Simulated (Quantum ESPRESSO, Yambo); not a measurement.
An input for Quantum ESPRESSO 7.5 (ZrS2 (P-3m1)):

```
&control
  calculation = 'nscf'
  prefix = 'x'
  outdir = 'o'
  pseudo_dir = 'pseudo'
/
&system
  ibrav = 0
  nat = 3
  ntyp = 2
  ecutwfc = 58.0
  nbnd = 117
  force_symmorphic = .true.
/
&electrons
  conv_thr = 1e-9
  electron_maxstep = 80
  diago_full_acc = .true.
  diago_thr_init = 5e-6
/
ATOMIC_SPECIES
  Zr 91.224 Zr.upf
  S 32.06 S.upf
CELL_PARAMETERS angstrom
  3.6913825498 0.0000000000 0.0000000000
  -1.8456912749 3.1968310632 0.0000000000
  0.0000000000 0.0000000000 6.0410770100
ATOMIC_POSITIONS crystal
  Zr 0.0000000000 0.0000000000 0.0000000000
  S 0.6666666667 0.3333333333 0.7620900300
  S 0.3333333333 0.6666666667 0.2379099700
K_POINTS automatic
  6 6 4 0 0 0
```

```sh
OMP_NUM_THREADS=1 mpirun -n 4 pw.x -nk 4 -in pw.in > pw.out
```

Estimate wall time and host memory on 4 MPI ranks of Arm Neoverse V1, shared host.

It took 21 s; on shared hardware allow 11 s to 43 s. Peak host memory was 0.34 GiB.

[Paths, hosts, dates, memory and timing lines, banners, echoed tables and standing remarks are left out of the program output.]

[Logs are printed without paths, hosts, clocks, repeated set-up lines and the standing remarks that a program may print on its own settings, such as how far it seeks lower states.]

[Runs of the session that timed out or met a known fault of the program may be left out.]

[Hosts, paths, dates, database ids (printed as entryN), source tags and the programs' standing remarks are cut or masked in the printed files.]
